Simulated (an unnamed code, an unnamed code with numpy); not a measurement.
# Carriers in CeO2, part 3 of 3

How do electrons and holes move in CeO2? Find the band edges, their curvature and the transport coefficients against doping.

unnamed code; DFT PBEsol, scalar-relativistic, plane waves, PAW; PAW set soft_1.

So far. Step 5 (Band mesh and path): The path shows an indirect gap of 1.96 eV (valence top between K and Γ, conduction bottom at L). The least direct gap is 2.05 eV. Step 8 (Curvature at the band edges): The refined gap is 1.957 eV, 11 meV under the value on the ground-state mesh, which misses an extremum. Spin–orbit coupling is left out, and with these heavy atoms it can move the edges and change the masses.

### 9. Transport from the interpolated bands

The bands are interpolated by star functions and summed on a fine mesh. With rigid bands and one relaxation time τ, the Seebeck coefficient is free of τ and the conductivities scale with it.

This step: DFT PBEsol, scalar-relativistic, plane waves, PAW; PAW set soft_1 (unnamed code with numpy post-processing).

This step gave:

| Quantity | Value |
| --- | --- |
| hole density-of-states mass at 300 K | 7.57 m_e, all valleys |
| electron density-of-states mass at 300 K | 21.8 m_e, all valleys; rough where light |
| gap used | 1.957 eV |

Rigid bands, constant relaxation time; rows that the mesh does not resolve are left out; x, y and z agree. Transport, by row, the first 40 of 48 rows:

```
T (K)  doping (cm^-3, + holes)  mu - E_VBM (eV)  S x (uV/K)  sigma/tau x (1/(Ω m s))  kappa_e/tau x (W/(m K s))  S² sigma/tau x (W/(m K² s))  R_H, B along z (cm³/C)  Lorenz number (1e-8 V²/K²)  conductivity mass (m_e)  minority/majority carriers  mean S with tau ~ 1/DOS (uV/K)
  300                 -1.00e21            1.935      -281.8                  3.98e18                    1.53e13                      3.16e11                -0.00323                        1.28                     7.08                    1.60e-33                          -204.9
  300                 -3.00e20            1.902      -382.5                  1.24e18                    4.73e12                      1.81e11                 -0.0109                        1.27                     6.83                    1.90e-32                          -304.7
  300                 -1.00e20            1.873      -476.2                  4.17e17                    1.59e12                      9.46e10                 -0.0329                        1.27                     6.75                    1.80e-31                          -398.2
  300                 -3.00e19            1.842      -579.7                  1.26e17                    4.79e11                      4.22e10                   -0.11                        1.27                     6.73                    2.00e-30                          -501.5
  300                 -1.00e19            1.814      -674.2                  4.19e16                    1.60e11                      1.91e10                  -0.329                        1.27                     6.72                    1.80e-29                            -596
  300                 -3.00e18            1.783        -778                  1.26e16                    4.80e10                       7.61e9                    -1.1                        1.27                     6.72                    2.00e-28                          -699.8
  300                 -1.00e18            1.754      -872.6                  4.19e15                    1.60e10                       3.19e9                   -3.29                        1.27                     6.72                    1.80e-27                          -794.4
  300                 -1.00e17            1.695       -1071                  4.20e14                     1.60e9                       4.81e8                   -32.9                        1.27                     6.72                    1.80e-25                          -992.8
  300                  1.00e17           0.2213       956.3                  1.95e15                    1.07e10                       1.78e9                    58.8                        1.83                     1.45                    1.80e-25                           906.1
  300                  1.00e18           0.1618       757.9                  1.95e16                    1.07e11                      1.12e10                    5.88                        1.83                     1.45                    1.80e-27                           707.7
  300                  3.00e18           0.1334       663.3                  5.84e16                    3.21e11                      2.57e10                    1.96                        1.83                     1.45                    2.00e-28                             613
  300                  1.00e19           0.1021       559.6                  1.95e17                    1.07e12                      6.10e10                   0.588                        1.83                     1.45                    1.80e-29                           509.5
  300                  3.00e19           0.0734       465.3                  5.84e17                    3.22e12                      1.26e11                   0.196                        1.84                     1.45                    1.90e-30                           415.3
  300                  1.00e20           0.0411       362.6                  1.94e18                    1.08e13                      2.55e11                  0.0587                        1.85                     1.45                    1.70e-31                           313.2
  300                  3.00e20           0.0095       270.8                  5.81e18                    3.26e13                      4.26e11                  0.0195                        1.87                     1.45                    1.60e-32                           223.1
  300                  1.00e21          -0.0325       176.4                  1.92e19                    1.12e14                      5.97e11                 0.00581                        1.94                     1.47                    9.60e-34                           132.5
  600                 -1.00e21             1.84      -366.6                  2.26e18                    1.61e13                      3.04e11                -0.00339                        1.19                     12.5                    5.70e-16                          -310.5
  600                 -3.00e20            1.776      -469.7                  6.88e17                    4.85e12                      1.52e11                 -0.0114                        1.18                     12.3                    6.50e-15                          -412.9
  600                 -1.00e20            1.719      -564.1                  2.30e17                    1.62e12                      7.32e10                 -0.0343                        1.17                     12.2                    5.90e-14                          -507.2
  600                 -3.00e19            1.657      -667.8                  6.92e16                    4.86e11                      3.08e10                  -0.115                        1.17                     12.2                    6.50e-13                          -610.8
  600                 -1.00e19              1.6      -762.5                  2.31e16                    1.62e11                      1.34e10                  -0.344                        1.17                     12.2                    5.90e-12                          -705.5
  600                 -3.00e18            1.538      -866.2                  6.92e15                    4.86e10                       5.19e9                   -1.15                        1.17                     12.2                    6.50e-11                          -809.2
  600                 -1.00e18            1.481      -960.9                  2.31e15                    1.62e10                       2.13e9                   -3.44                        1.17                     12.2                    5.90e-10                          -903.9
  600                 -1.00e17            1.362       -1159                  2.31e14                     1.62e9                       3.10e8                   -34.4                        1.17                     12.2                     5.90e-8                               -
  600                  1.00e17           0.5013        1047                  1.78e15                    1.79e10                       1.95e9                    55.5                        1.68                     1.59                     5.90e-8                           991.1
  600                  1.00e18           0.3822       848.7                  1.78e16                    1.79e11                      1.28e10                    5.55                        1.68                     1.59                    5.90e-10                           792.7
  600                  3.00e18           0.3254         754                  5.33e16                    5.36e11                      3.03e10                    1.85                        1.68                     1.59                    6.50e-11                           698.1
  600                  1.00e19           0.2631       650.3                  1.78e17                    1.79e12                      7.51e10                   0.555                        1.68                     1.59                    5.90e-12                           594.4
  600                  3.00e19           0.2061       555.7                  5.33e17                    5.36e12                      1.65e11                   0.185                        1.68                     1.59                    6.50e-13                           499.8
  600                  1.00e20           0.1431       452.3                  1.77e18                    1.79e13                      3.63e11                  0.0554                        1.68                     1.59                    5.80e-14                           396.5
  600                  3.00e20           0.0843       358.7                  5.30e18                    5.37e13                      6.82e11                  0.0184                        1.69                     1.59                    6.20e-15                           303.2
  600                  1.00e21           0.0151       258.4                  1.74e19                    1.79e14                      1.16e12                 0.00546                        1.71                     1.62                    4.90e-16                           203.8
  900                 -1.00e21            1.726      -414.6                  1.63e18                    1.72e13                      2.81e11                -0.00413                        1.17                     17.2                    6.90e-10                          -377.1
  900                 -3.00e20            1.632        -518                  4.94e17                    5.18e12                      1.33e11                 -0.0138                        1.16                     17.1                     7.80e-9                            -480
  900                 -1.00e20            1.547      -612.6                  1.65e17                    1.73e12                      6.20e10                 -0.0413                        1.16                     17.1                     7.00e-8                          -574.4
  900                 -3.00e19            1.453      -716.3                  4.96e16                    5.20e11                      2.54e10                  -0.138                        1.17                     17.1                     7.80e-7                          -677.9
  900                 -1.00e19            1.368      -810.8                  1.65e16                    1.79e11                      1.09e10                  -0.413                         1.2                     17.1                     7.00e-6                          -771.9
  900                 -3.00e18            1.275      -912.8                  4.96e15                    7.33e10                       4.13e9                   -1.36                        1.64                       17                     7.80e-5                          -868.2
  900                 -1.00e18             1.19      -992.4                  1.66e15                    8.12e10                       1.64e9                   -3.75                        5.42                     16.9                     7.00e-4                          -898.8
  900                 -1.00e17            1.016      -260.6                  2.80e14                    3.81e11                     19000000                    90.5                         151                        -                       0.062                               -
```

Mean of the diagonal. The Seebeck coefficient by p-type doping:

```
p-type doping (cm^-3)  300 K (μV/K)  600 K (μV/K)  900 K (μV/K)
               1.0e17           956          1047          1075
               1.0e18           758           849           898
               3.0e18           663           754           804
               1.0e19           560           650           700
               3.0e19           465           556           605
               1.0e20           363           452           502
               3.0e20           271           359           407
               1.0e21           176           258           305
```

The density of states has structure finer than the step of the table below, so its rows give means over 0.1 eV, whole bins alone (the curve runs from -1.5 to 3.44 eV). Peaks (eV: height): 2.04: 19.8, 2.16: 30.4, 2.30: 56.3, 2.60: 18.9.

Density of states against energy, zero at the valence-band maximum; means over each step:

energy (eV), density of states (states/eV/cell) and a bar:
```
     -1.4        2.5 ###
     -1.3        3.8 #####
     -1.2        4.3 #####
     -1.1        4.6 ######
     -1.0        4.2 #####
     -0.9        5.4 #######
     -0.8        5.4 #######
     -0.7        3.2 ####
     -0.6        3.3 ####
     -0.5        3.4 ####
     -0.4        4.1 #####
     -0.3        5.5 #######
     -0.2        3.9 #####
     -0.1        2.0 ##
      0.0        0.4 #
      0.1        0.0 
      0.2        0.0 
      0.3        0.0 
      0.4        0.0 
      0.5        0.0 
      0.6        0.0 
      0.7        0.0 
      0.8        0.0 
      0.9        0.0 
      1.0        0.0 
      1.1        0.0 
      1.2        0.0 
      1.3        0.0 
      1.4        0.0 
      1.5        0.0 
      1.6        0.0 
      1.7        0.0 
      1.8        0.0 
      1.9        0.0 
      2.0        8.3 ##########
      2.1       17.1 #####################
      2.2       21.9 ###########################
      2.3       24.4 ##############################
      2.4        8.0 ##########
      2.5       13.9 #################
      2.6       14.7 ##################
      2.7        8.6 ###########
      2.8        8.0 ##########
      2.9        5.3 ######
      3.0        4.0 #####
      3.1        3.3 ####
      3.2        2.4 ###
      3.3        0.1
```

Settings: bands on 18×18×18 points, 1247 star functions (5 a point), sums on 108×108×108; no shift of the gap.

The thermal density-of-states mass of electrons, 22 mₑ, differs from 13 mₑ from the curvature and the valley count: further valleys within a few kT add their states.

### 10. Summary of results

| Quantity | Value |
| --- | --- |
| gap | 1.957 eV, indirect |
| valence-band maximum | Γ–K at 0.72 |
| conduction-band minimum | L |
| electron masses (mₑ) | 1.3, 10.6, 10.6 |
| electron valleys | 4 |
| hole masses (mₑ) | 1.07, 1.27, 1.96 |
| hole valleys | 12 |
| Seebeck coefficient at 300 K, n-type 1e19 cm⁻³ (x, y, z) | -674, -674, -674 µV/K |
| Seebeck coefficient at 300 K, p-type 1e19 cm⁻³ (x, y, z) | 560, 560, 560 µV/K |

CeO2 has an indirect gap of 1.96 eV at this level, from Γ–K at 0.72 to L, with conductivity masses of 3.1 mₑ (from the curvature) for electrons and 1.4 mₑ for holes. The thermal electron mass at 300 K is 6.7 mₑ, far from the curvature value, so the band is not a simple parabola over kT or further valleys take part. The conduction valley is strongly anisotropic: its heaviest mass is 8.2 times its lightest. A second conduction valley lies only 0.029 eV higher, about kT at 300 K or less and within the error of the functional, so it shares the electrons and the place of the minimum is not settled. At 1e20 cm⁻³ and 300 K the power factor over τ is larger for holes, by a factor of 2.7; equal relaxation times are assumed, which favours heavy bands. Between 1e17 and 1e18 cm⁻³ the Seebeck coefficient of holes falls by 198 µV/K, the (k/e) ln 10 = 198 µV/K a decade of a non-degenerate gas. At 300 K and 1e18 cm⁻³ the electrons give a Lorenz number of 1.27e-8 V²/K², against 1.86e-8 for one parabolic band: bands that are flat along one direction or narrow against kT pull it down (1.49e-8 in two dimensions). Semilocal functionals usually give gaps that are too small, and light masses that are too light along with them. Spin–orbit coupling is left out, which can shift and split bands of the heavier elements. The run has no spin, although the cell holds d or f elements that can carry moments. The PAW files were made for PBE, whichever functional acts on the valence electrons.

Computed beside measured:

```
                 quantity  measured           PBEsol
band gap (least gap) (eV)      3.23  1.96 (-1.27 eV)
```

Measured values from pmc:10646950 (2023).

**Verdict.** The band gap is off by -1.27 eV. Local and semilocal functionals usually give gaps below the measured ones. An optical gap can lie under the band gap by the exciton's binding. Spin-orbit coupling, left out here, can change the gap with such heavy elements. Zero-point and thermal motion shift the measured gap.

Measured cost of this study's runs, whether or not they are used above (unnamed code, PBEsol, CeO2, 3 atoms, cutoff 600 eV), all on 8 threads of Arm Neoverse V2, shared host:

| run | k-mesh | dense mesh | runs | wall time |
| --- | --- | --- | --- | --- |
| SCF | 6×6×6 | – | 1 | 0.44 s |
| cell relaxation | 8×8×8 | – | 2 | 1 to 1.8 s each |
| SCF, dense-mesh levels and bands, from a saved state | 8×8×8 | 18×18×18 | 1 | 1.5 s |
| SCF and states at listed k-points, from a saved state | 8×8×8 | – | 3 | 0.59 to 1.2 s each |

Each time is that of one step. Some steps read the files of earlier runs, which need not all be listed here.

[Launcher and loader lines and one remark on files are left out of these logs.]

[Logs are printed without paths, hosts, clocks, repeated set-up lines and the standing remarks that a program may print on its own settings, such as how far it seeks lower states.]

[Hosts, paths, dates, database ids (printed as entryN), source tags and the programs' standing remarks are cut or masked in the printed files.]
